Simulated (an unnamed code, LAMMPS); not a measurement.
**Which site? a vacancy of O in Ga2O3 with crystalline order left by the classical run (95 atoms)**

Aim: make a vacancy of O at several sites of Ga2O3 with crystalline order left by the classical run (95 atoms), relax each, and compare their energies.

Calculated with the unnamed code; Kohn-Sham DFT, PBE, PAW (set soft_2), plane waves.

## Step 1: The structure

The cell holds 95 atoms: 38 Ga and 57 O. Its edges and angles: a = 9.848 Å, b = 9.848 Å, c = 9.848 Å, α = 90.0°, β = 90.0°, γ = 90.0°. 95 atoms (38 Fe, 57 O) placed at random at 5.32 g/cm³, melted at 5000 K for 10 ps at fixed volume with the Morse and Coulomb pair potential with partial charges (Pedone, Malavasi, Menziani, Cormack and Segre, J. Phys. Chem. B 110, 11780 (2006)). Quenched from 5000 K to 300 K at 50 K/ps and fixed volume, held 5 ps, then minimised at fixed cell. Then Fe was replaced by Ga and the cell scaled by 1.003 (the potential has no terms for the new elements, so the cell is a start for a DFT relaxation).

What the set-up can't give: The quench rate of 50 K/ps far exceeds what a furnace or splat quench reaches, so expect more defects and frozen-in strain than in a real sample. The network of bonds at the start is that of the classical potential that made the cell, and needn't be the one that DFT or experiment would give. Only the Γ point is sampled, in a cell whose shortest periodic width is 10 Å.

## Step 2: Single point at the start

A single point comes first, to see the forces before anything moves.

File input.yaml:

```yaml
crystal:
  lattice:
    - [9.84786, 0.0, 0.0]
    - [0.0, 9.84786, 0.0]
    - [0.0, 0.0, 9.84786]
  atoms:
    - { symbol: Ga, position: [0.97527, 0.51486, 0.26278] }
    - { symbol: Ga, position: [0.5999, 0.71004, 0.75221] }
    - { symbol: Ga, position: [0.10124, 0.03698, 0.96517] }
    - { symbol: Ga, position: [0.28893, 0.24033, 0.76435] }
    - { symbol: Ga, position: [0.50174, 0.20134, 0.08245] }
    - { symbol: Ga, position: [0.69776, 0.38974, 0.92454] }
    - { symbol: Ga, position: [0.9974, 0.10031, 0.29866] }
    - { symbol: Ga, position: [0.85998, 0.24489, 0.08843] }
    - { symbol: Ga, position: [0.29952, 0.52909, 0.24726] }
    - { symbol: Ga, position: [0.12075, 0.52698, 0.62152] }
    - { symbol: Ga, position: [0.65884, 0.98953, 0.26634] }
    - { symbol: Ga, position: [0.39115, 0.97667, 0.59078] }
    - { symbol: Ga, position: [0.605, 0.45374, 0.23248] }
    - { symbol: Ga, position: [0.92052, 0.85402, 0.18068] }
    - { symbol: Ga, position: [0.74351, 0.95038, 0.57299] }
    - { symbol: Ga, position: [0.20987, 0.2832, 0.10027] }
    - { symbol: Ga, position: [0.18161, 0.30107, 0.44839] }
    - { symbol: Ga, position: [0.40245, 0.96555, 0.94709] }
    - { symbol: Ga, position: [0.40608, 0.47901, 0.93877] }
    - { symbol: Ga, position: [0.10373, 0.04502, 0.59048] }
    - { symbol: Ga, position: [0.19498, 0.76186, 0.0931] }
    - { symbol: Ga, position: [0.06679, 0.49988, 0.92701] }
    - { symbol: Ga, position: [0.46035, 0.73858, 0.43606] }
    - { symbol: Ga, position: [0.12358, 0.77407, 0.44716] }
    - { symbol: Ga, position: [0.47521, 0.22082, 0.43671] }
    - { symbol: Ga, position: [0.86788, 0.58937, 0.68677] }
    - { symbol: Ga, position: [0.80997, 0.64272, 0.02049] }
    - { symbol: Ga, position: [0.93091, 0.22309, 0.74007] }
    - { symbol: Ga, position: [0.66184, 0.42092, 0.5875] }
    - { symbol: Ga, position: [0.31494, 0.74026, 0.75832] }
    - { symbol: Ga, position: [0.82911, 0.27076, 0.44658] }
    - { symbol: Ga, position: [0.59223, 0.16379, 0.73539] }
    - { symbol: Ga, position: [0.75638, 0.67482, 0.41942] }
    - { symbol: Ga, position: [0.39886, 0.48591, 0.58318] }
    - { symbol: Ga, position: [0.74413, 0.95342, 0.93538] }
    - { symbol: Ga, position: [0.01632, 0.82281, 0.7743] }
    - { symbol: Ga, position: [0.51891, 0.72824, 0.08464] }
    - { symbol: Ga, position: [0.2906, 0.00342, 0.26116] }
    - { symbol: O, position: [0.02382, 0.6924, 0.6034] }
    - { symbol: O, position: [0.67716, 0.99429, 0.75826] }
    - { symbol: O, position: [0.47327, 0.80788, 0.63588] }
    - { symbol: O, position: [0.28748, 0.14098, 0.53308] }
    - { symbol: O, position: [0.40442, 0.36944, 0.13611] }
    - { symbol: O, position: [0.49796, 0.31669, 0.62708] }
    - { symbol: O, position: [0.44499, 0.56039, 0.76398] }
    - { symbol: O, position: [0.34879, 0.89705, 0.41156] }
    - { symbol: O, position: [0.52174, 0.29622, 0.8924] }
    - { symbol: O, position: [0.82984, 0.49272, 0.51178] }
    - { symbol: O, position: [0.18968, 0.18867, 0.28047] }
    - { symbol: O, position: [0.08587, 0.96983, 0.41359] }
    - { symbol: O, position: [0.77558, 0.55629, 0.24889] }
    - { symbol: O, position: [0.93911, 0.65653, 0.85138] }
    - { symbol: O, position: [0.04135, 0.20207, 0.04061] }
    - { symbol: O, position: [0.13008, 0.45371, 0.14877] }
    - { symbol: O, position: [0.60053, 0.5448, 0.02443] }
    - { symbol: O, position: [0.18448, 0.61024, 0.80337] }
    - { symbol: O, position: [0.40112, 0.07415, 0.77609] }
    - { symbol: O, position: [0.458, 0.7924, 0.89414] }
    - { symbol: O, position: [0.70888, 0.49958, 0.76303] }
    - { symbol: O, position: [0.35975, 0.39268, 0.39696] }
    - { symbol: O, position: [0.48512, 0.11304, 0.26863] }
    - { symbol: O, position: [0.11461, 0.13638, 0.779] }
    - { symbol: O, position: [0.87626, 0.44679, 0.00964] }
    - { symbol: O, position: [0.20123, 0.86938, 0.91686] }
    - { symbol: O, position: [0.79946, 0.2107, 0.89328] }
    - { symbol: O, position: [0.99311, 0.68908, 0.10184] }
    - { symbol: O, position: [0.63879, 0.33182, 0.39424] }
    - { symbol: O, position: [0.28901, 0.63944, 0.53762] }
    - { symbol: O, position: [0.63584, 0.8384, 0.39539] }
    - { symbol: O, position: [0.7548, 0.74368, 0.61911] }
    - { symbol: O, position: [0.84408, 0.04577, 0.16245] }
    - { symbol: O, position: [0.09229, 0.475, 0.42151] }
    - { symbol: O, position: [0.92139, 0.76059, 0.35375] }
    - { symbol: O, position: [0.2064, 0.88662, 0.6552] }
    - { symbol: O, position: [0.24239, 0.36355, 0.91338] }
    - { symbol: O, position: [0.19955, 0.69724, 0.28292] }
    - { symbol: O, position: [0.56705, 0.57527, 0.5132] }
    - { symbol: O, position: [0.58275, 0.03335, 0.02023] }
    [... 11 atom lines left out ...]
    - { symbol: O, position: [0.23947, 0.37839, 0.63518] }
    - { symbol: O, position: [0.711, 0.75791, 0.89897] }
    - { symbol: O, position: [0.48524, 0.6222, 0.26538] }
    - { symbol: O, position: [0.9203, 0.2936, 0.2762] }
    - { symbol: O, position: [0.30786, 0.11756, 0.03471] }
    - { symbol: O, position: [0.93378, 0.97339, 0.65944] }
kpoints:
  mp_grid: { grid: [1, 1, 1] }
hamiltonian:
  xc: pbe
scf:
  occupations: { method: fixed }
output:
  forces: true
```

Started as:

```console
> dft run input.yaml --threads 4 --pin off --max-ram 8192MiB --backend cpu --events-out ev --progress --plain --runs-dir out
```

Numbers of over 12 decimals in the logs are rounded to 6 here.

The log of the run:

```text
Engine: dft, x86_64-unknown-linux-gnu
Pseudopotentials: kind: paw
Pseudopotential: Ga, paw, valence charge 13, recommended cutoff 420 eV (normal), Ga.paw
Pseudopotential: O, paw, valence charge 6, recommended cutoff 420 eV (normal), O.paw
[... 5 lines on functional and potentials left out ...]
Crystal: 95 atoms, lattice volume = 955.049 Å³
Basis set: ecut = 420 eV, 18805 PW (Γ), exchange–correlation on 144×144×144 points (8 copies of the dense FFT grid, shifted against one another)
Bands: 513, of which v1, the nominal top of the filled ones, is band 418 counted from 1 (417 counted from 0)
Symmetry: 1 space group operations
Space group: P1 (ITA 1), of the structure as read, at distance tolerance 9.8e-5 Å
k-points: 1
[... 5 lines on functional and potentials left out ...]
Initial density: superposition of atomic densities (neutral atoms: chi_scale 0, normalization atom), corrected by the library's trained network
Initial wavefunctions: pseudopotential atomic-orbital guess
Functional: x = pbe(κ = 0.804, μ = 0.219515), c = pbe(β = 0.066725)
SCF iter   1: F=—  HF=-176105.942633 eV  |F-HF|=—  |Δ(HF+E_count)|=         —  Δρ=3.38e-3  dr2=1.67e-1  ethr=1.77e-3  ⟨swp⟩=4.0  Hψ=1374  notcnv=0  defer=89
preconditioner: auto → Resta (q_TF=auto, 2.668 Å⁻¹)  ε∞=5.1  [insulator: Δε(μ)=0.771 eV  Ē_g=17.260 eV  n_scr=304 (ndim 8)  ℏωp=34.7 eV  f_vac=0.005  ε∞_Penn≈5.1]
SCF iter   2: F=—  HF=-176105.909641 eV  |F-HF|=—  |Δ(HF+E_count)|=   3.30e-2  Δρ=1.83e-3  dr2=3.05e-2  ethr=2.00e-5  ⟨swp⟩=2.0  Hψ=978  notcnv=0  defer=93
SCF iter   3: F=—  HF=-176105.906845 eV  |F-HF|=—  |Δ(HF+E_count)|=   2.80e-3  Δρ=7.65e-4  dr2=9.77e-3  ethr=3.65e-6  ⟨swp⟩=2.0  Hψ=600  notcnv=0  defer=93
SCF iter   4: F=—  HF=-176105.905473 eV  |F-HF|=—  |Δ(HF+E_count)|=   1.37e-3  Δρ=2.69e-4  dr2=5.84e-4  ethr=1.17e-6  ⟨swp⟩=2.0  Hψ=600  notcnv=0  defer=93
SCF iter   5: F=—  HF=-176105.905444 eV  |F-HF|=—  |Δ(HF+E_count)|=   2.94e-5  Δρ=1.40e-4  dr2=1.51e-4  ethr=6.98e-8  ⟨swp⟩=2.0  Hψ=838  notcnv=0  defer=89
SCF iter   6: F=—  HF=-176105.905456 eV  |F-HF|=—  |Δ(HF+E_count)|=   1.25e-5  Δρ=5.57e-5  dr2=2.67e-5  ethr=1.81e-8  ⟨swp⟩=2.0  Hψ=829  notcnv=0  defer=86
SCF iter   7: F=—  HF=-176105.906533 eV  |F-HF|=—  |Δ(HF+E_count)|=   1.08e-3  Δρ=1.57e-5  dr2=2.13e-6  ethr=3.19e-9  ⟨swp⟩=2.0  Hψ=880  notcnv=0  defer=86
SCF iter   8: F=—  HF=-176105.906534 eV  |F-HF|=—  |Δ(HF+E_count)|=   1.12e-6  Δρ=7.72e-6  dr2=4.97e-7  ethr=2.54e-10  ⟨swp⟩=2.0  Hψ=843  notcnv=0  defer=86
SCF iter   9: F=-176105.906534 eV  HF=-176105.906534 eV  |F-HF|=2.17e-8  |Δ(HF+E_count)|=   7.15e-8  Δρ=3.02e-6  dr2=8.07e-8  ethr=1.20e-11  ⟨swp⟩=2.0  Hψ=1707  notcnv=0
SCF 1 converged in 9 iterations: F = -176105.906534 eV  dr2 = 8.07e-8
  greatest PAW one-centre occupation: 0.998 electrons in one spin orbital (limit 2), on the Ga atom at site 28 (counted from 0), in its partial waves of l = 2
SCF converged after 9 iterations
Free energy (F): -176105.906534 eV
Harris-Foulkes:  -176105.906534 eV  (|F-HF|=2.17e-8)
Internal energy: -176105.906534 eV  (E = F + TS)
E sigma→0 (E₀):  -176105.906534 eV
Fermi energy:    9.556697 eV
--- Per-component energies (eV) ---
  E_band       = -335.478549
  E_kinetic    = 14373.269817
  E_local      = -81151.463530  (includes V_loc(G=0)·N_el)
  E_nonlocal   = 19204.702468
  E_hartree    = 36519.916765
  E_xc         = -6742.225808
  E_vxc        = -7474.982541  (∫ρ·V_xc dr)
  E_paw        = -84974.997586  (= ΣΔE_a)
  E_vpaw       = -18326.980633  (= ΣTr[D̂ρ^β])
  E_aug_tail   = 0.134268  (compensation charges beyond the density's cutoff)
  E_ewald      = -73335.242928
  E_smearing   = -0.000000  (= −TS)
  E_closure    = -0.000000  (closes the sum)
  Σ components = -176105.906534   (vs F -176105.906534, Δ=0.00e0)
--- Forces (eV/Å), atoms counted from 1 ---
  atom   1  Ga     0.22989762    -0.26427955     0.44256090
  atom   2  Ga    -0.11974564    -0.45268352    -0.17309424
  atom   3  Ga    -0.39339170    -0.33064076     0.15814134
  atom   4  Ga    -0.84483129    -0.39865739    -0.06288118
  atom   5  Ga     0.26620385     0.29067577    -0.22210254
  atom   6  Ga    -0.13713204    -0.33785434    -0.39461260
  atom   7  Ga    -0.06455078    -0.11357213     0.26879175
  atom   8  Ga     0.00607941    -0.20720737    -0.12769035
  atom   9  Ga     0.29013256     0.19600158    -0.19988328
  atom  10  Ga     0.26548455     0.05746458     0.34419532
  atom  11  Ga     0.76163552    -0.09223429     0.26783529
  atom  12  Ga    -0.13566800     0.67810816    -0.22767906
  atom  13  Ga     0.64588111    -0.12829939    -0.11137845
  atom  14  Ga    -0.15665360    -0.36314203     0.21995718
[...]
atom  94  O      0.15015974     0.00849542     0.39288411
  atom  95  O     -0.05563267    -0.39390682     0.15711180
  max |Σ_I F_I| component: 1.44e-5 eV/Å
```

Run time: 7.7 s. Hardware: 4 threads of Intel Xeon 6975P-C (Granite Rapids), shared host; peak memory 1.6 GiB; 25 s of CPU time.

Reading the cycles: dr2 is the Hartree energy of the density residual (eV), the measure of convergence; HF is the Harris–Foulkes estimate of the energy, which meets the free energy F at convergence.

The r.m.s. force at the start is 0.33 eV/Å.

## Step 3: Relaxation

The atoms are relaxed in the fixed cell, aiming at the force tolerance of the input.

File input.yaml:

```yaml
crystal:
  lattice:
    - [9.84786, 0.0, 0.0]
    - [0.0, 9.84786, 0.0]
    - [0.0, 0.0, 9.84786]
  atoms:
    [... the 95 atom lines of step 2 ...]
kpoints:
  mp_grid: { grid: [1, 1, 1] }
hamiltonian:
  xc: pbe
scf:
  occupations: { method: fixed }
output:
  forces: true
relax:
  f_tol: 0.05
  max_steps: 120
```

The log of the run:

```text
[...]
Crystal: 95 atoms, lattice volume = 955.049 Å³
Basis set: ecut = 420 eV, 18805 PW (Γ), exchange–correlation on 144×144×144 points (8 copies of the dense FFT grid, shifted against one another)
Bands: 513, of which v1, the nominal top of the filled ones, is band 418 counted from 1 (417 counted from 0)
Symmetry: 1 space group operations
[...]
k-points: 1
[...]
SCF iter   1: F=—  HF=-176105.942635 eV  |F-HF|=—  |Δ(HF+E_count)|=         —  Δρ=3.38e-3  dr2=1.67e-1  ethr=1.77e-3  ⟨swp⟩=4.0  Hψ=1374  notcnv=0  defer=89
[...]
SCF iter   5: F=—  HF=-176105.906530 eV  |F-HF|=—  |Δ(HF+E_count)|=   1.85e-5  Δρ=1.40e-4  dr2=1.51e-4  ethr=6.98e-8  ⟨swp⟩=2.0  Hψ=838  notcnv=0  defer=93
SCF iter   6: F=-176105.906519 eV  HF=-176105.906535 eV  |F-HF|=1.60e-5  |Δ(HF+E_count)|=   5.45e-6  Δρ=5.57e-5  dr2=2.67e-5  ethr=7.48e-9  ⟨swp⟩=2.0  Hψ=1656  notcnv=0
SCF 1 converged in 6 iterations: F = -176105.906519 eV  dr2 = 2.67e-5
[...]
relax step   1: F+E_penalty+E_count = -176105.90651944 eV  Δ(F+E_penalty+E_count) = +0.000e0 eV  max|allowed force component| = 1.468e0 eV/Å  Δτ_max = 0.0000 Å  (6 SCF iters, dr2 threshold 6.25e-5 eV, accepted)
[...]
relax step   2: F+E_penalty+E_count = -176107.05555695 eV  Δ(F+E_penalty+E_count) = -1.149e0 eV  max|allowed force component| = 8.060e-1 eV/Å  Δτ_max = 0.0898 Å  (7 SCF iters, dr2 threshold 1.00e-4 eV, accepted)
[...]
relax step   3: F+E_penalty+E_count = -176108.96141682 eV  Δ(F+E_penalty+E_count) = -1.906e0 eV  max|allowed force component| = 4.790e-1 eV/Å  Δτ_max = 0.2000 Å  (8 SCF iters, dr2 threshold 4.06e-5 eV, accepted)
relax step   4: F+E_penalty+E_count = -176110.13009240 eV  Δ(F+E_penalty+E_count) = -1.169e0 eV  max|allowed force component| = 4.078e-1 eV/Å  Δτ_max = 0.2000 Å  (8 SCF iters, dr2 threshold 6.92e-5 eV, accepted)
relax step   5: F+E_penalty+E_count = -176110.80596042 eV  Δ(F+E_penalty+E_count) = -6.759e-1 eV  max|allowed force component| = 3.095e-1 eV/Å  Δτ_max = 0.2000 Å  (7 SCF iters, dr2 threshold 5.87e-5 eV, accepted)
relax step   6: F+E_penalty+E_count = -176111.19102327 eV  Δ(F+E_penalty+E_count) = -3.851e-1 eV  max|allowed force component| = 2.145e-1 eV/Å  Δτ_max = 0.2000 Å  (7 SCF iters, dr2 threshold 5.52e-5 eV, accepted)
relax step   7: F+E_penalty+E_count = -176111.43701361 eV  Δ(F+E_penalty+E_count) = -2.460e-1 eV  max|allowed force component| = 9.751e-2 eV/Å  Δτ_max = 0.2000 Å  (8 SCF iters, dr2 threshold 2.21e-5 eV, accepted)
relax step   8: F+E_penalty+E_count = -176111.53340592 eV  Δ(F+E_penalty+E_count) = -9.639e-2 eV  max|allowed force component| = 1.241e-1 eV/Å  Δτ_max = 0.2000 Å  (10 SCF iters, accepted)
relax step   9: F+E_penalty+E_count = -176111.39874907 eV  Δ(F+E_penalty+E_count) = +1.347e-1 eV  max|allowed force component| = 1.138e0 eV/Å  Δτ_max = 0.1950 Å  (8 SCF iters, dr2 threshold 3.18e-6 eV, rejected (line search))
relax step  10: F+E_penalty+E_count = -176111.56489588 eV  Δ(F+E_penalty+E_count) = -3.149e-2 eV  max|allowed force component| = 7.733e-2 eV/Å  Δτ_max = 0.0909 Å  (10 SCF iters, accepted)
[...]
relax step  11: F+E_penalty+E_count = -176111.56644178 eV  Δ(F+E_penalty+E_count) = -1.546e-3 eV  max|allowed force component| = 3.221e-2 eV/Å  Δτ_max = 0.0198 Å  (8 SCF iters, accepted)
SCF converged after 8 iterations
Free energy (F): -176111.566442 eV
[...]
Internal energy: -176111.566442 eV  (E = F + TS)
E sigma→0 (E₀):  -176111.566442 eV
Fermi energy:    9.256617 eV
[...]
Σ components = -176111.566442   (vs F -176111.566442, Δ=0.00e0)
--- Forces (eV/Å), atoms counted from 1 ---
  atom   1  Ga     0.00683087    -0.00222638    -0.00005169
  atom   2  Ga    -0.00965438     0.01481118     0.01080085
  atom   3  Ga    -0.00872309     0.00177207     0.00764380
  atom   4  Ga     0.00655701    -0.00699855    -0.00952880
[...]
atom  95  O     -0.00009747    -0.00427013    -0.00763217
  max |Σ_I F_I| component: 8.74e-5 eV/Å
--- Relaxed structure (11 steps of the walk, 10 accepted, 0 SCFs on fresh bases) ---
  F+E_penalty+E_count = -176111.56644178 eV   max|allowed force component| = 3.221e-2 eV/Å
  atoms:
    - { symbol: Ga, position: [0.970863, 0.462431, 0.286088] }
    - { symbol: Ga, position: [0.612922, 0.677480, 0.720361] }
    - { symbol: Ga, position: [0.049468, 0.030261, 0.957822] }
    - { symbol: Ga, position: [0.252141, 0.234568, 0.765565] }
[...]
- { symbol: O, position: [0.955876, 0.943841, 0.691001] }
```

It took 69 s on 4 threads; peak memory 1.6 GiB; 4.2 min of CPU time.

The relaxation converged after 11 steps, 5.66 eV below its start, with a largest force component of 0.032 eV/Å.

## Step 4: Single point at the relaxed geometry

The electronic structure is read at the final geometry, in a run of its own.

File input.yaml:

```yaml
crystal:
  lattice:
    - [9.84786, 0.0, 0.0]
    - [0.0, 9.84786, 0.0]
    - [0.0, 0.0, 9.84786]
  atoms:
    - { symbol: Ga, position: [0.97086, 0.46243, 0.28609] }
    - { symbol: Ga, position: [0.61292, 0.67748, 0.72036] }
    - { symbol: Ga, position: [0.04947, 0.03026, 0.95782] }
    - { symbol: Ga, position: [0.25214, 0.23457, 0.76556] }
    - { symbol: Ga, position: [0.51102, 0.21163, 0.07552] }
    - { symbol: Ga, position: [0.71061, 0.3989, 0.92002] }
    [... 83 atom lines left out ...]
    - { symbol: O, position: [0.24988, 0.38166, 0.64341] }
    - { symbol: O, position: [0.69754, 0.74663, 0.88322] }
    - { symbol: O, position: [0.4766, 0.60466, 0.27282] }
    - { symbol: O, position: [0.9203, 0.27262, 0.28559] }
    - { symbol: O, position: [0.32055, 0.12348, 0.0673] }
    - { symbol: O, position: [0.95588, 0.94384, 0.691] }
kpoints:
  mp_grid: { grid: [1, 1, 1] }
hamiltonian:
  xc: pbe
scf:
  occupations: { method: fixed }
output:
  forces: true
  stress: true
  populations: intrinsic
  dos:
    method: { smearing: { sigma: 0.1 } }
    de: 0.1
    projected: { site_lists: { Ga: [Ga], O: [O] } }
  eigenvalues: true
  write_density: true
  write_potential: true
  volumetric_format: npy
  elf: true
```

The log of the run:

```text
[...]
Crystal: 95 atoms, lattice volume = 955.049 Å³
Basis set: ecut = 420 eV, 18805 PW (Γ), exchange–correlation on 144×144×144 points (8 copies of the dense FFT grid, shifted against one another)
Bands: 513, of which v1, the nominal top of the filled ones, is band 418 counted from 1 (417 counted from 0)
Symmetry: 1 space group operations
[...]
k-points: 1
[...]
SCF iter   1: F=—  HF=-176111.571473 eV  |F-HF|=—  |Δ(HF+E_count)|=         —  Δρ=2.65e-3  dr2=7.38e-2  ethr=1.77e-3  ⟨swp⟩=5.0  Hψ=1558  notcnv=0  defer=93
[...]
SCF iter   9: F=-176111.566443 eV  HF=-176111.566443 eV  |F-HF|=3.96e-8  |Δ(HF+E_count)|=   1.08e-7  Δρ=2.88e-6  dr2=6.42e-8  ethr=1.20e-11  ⟨swp⟩=15.0  Hψ=4071  notcnv=0
SCF 1 converged in 9 iterations: F = -176111.566443 eV  dr2 = 6.42e-8
[...]
SCF converged after 9 iterations
Free energy (F): -176111.566443 eV
[...]
Internal energy: -176111.566443 eV  (E = F + TS)
E sigma→0 (E₀):  -176111.566443 eV
Fermi energy:    9.256641 eV
[...]
--- Forces (eV/Å), atoms counted from 1 ---
  atom   1  Ga     0.00755394    -0.00221723    -0.00017229
  atom   2  Ga    -0.00888196     0.01466773     0.01062641
  atom   3  Ga    -0.00939612     0.00175311     0.00807847
  atom   4  Ga     0.00665986    -0.00716322    -0.00872401
  atom   5  Ga     0.00879253     0.00656971    -0.00569747
  atom   6  Ga    -0.00583432     0.01366149    -0.00779089
  atom   7  Ga     0.00088050     0.00170871     0.00474194
  atom   8  Ga     0.00811411    -0.00742544     0.00664827
  atom   9  Ga    -0.01415646     0.00392414     0.00272066
  atom  10  Ga    -0.00886068     0.00845420    -0.00559288
  atom  11  Ga    -0.00742371    -0.01348156     0.00453873
  atom  12  Ga     0.00298039     0.00343807     0.01640387
  atom  13  Ga    -0.01069840     0.00914510    -0.00281626
  atom  14  Ga    -0.00087769    -0.01603520    -0.01533057
[...]
atom  94  O      0.00110577     0.00427139    -0.00216171
  atom  95  O     -0.00075364    -0.00390848    -0.00805312
  max |Σ_I F_I| component: 4.20e-5 eV/Å
--- Stress (GPa, compression-positive) ---
        7.071104       2.412503      -0.509932
        2.412503       6.279893       5.269064
       -0.509932       5.269064       7.365002
  P = ⅓ Tr σ = 6.9053 GPa (69.053 kbar)
--- Band table (eV) ---
[...]
--- intrinsic populations: 95 sites ---
  site symbol       q [e]
     0     Ga     11.9533
     1     Ga     11.9833
     2     Ga     11.9804
[...]
94      O      6.6936
  spilling = 0.000000 (of n_electrons = 836.000000)
```

Run time: 12 s. Hardware: 4 threads; peak memory 1.7 GiB.

The run gave:

| Property | Result |
| --- | --- |
| free energy | -176111.5664 eV |
| free energy per atom | -1853.8060 eV/atom |
| SCF cycles | 9 |
| pressure | 6.905 GPa |
| r.m.s. force component | 0.00744 eV/Å |
| longest force | 0.03223 eV/Å |
| Fermi energy | 9.257 eV |
| gap (highest filled to lowest empty level) | 1.375 eV |

(Part 1 of 2 ends here.)

[Logs are printed without paths, hosts, clocks, repeated set-up lines and the standing remarks that a program may print on its own settings, such as how far it seeks lower states.]

[Hosts, paths, dates, database ids (printed as entryN), source tags and the programs' standing remarks are cut or masked in the printed files.]
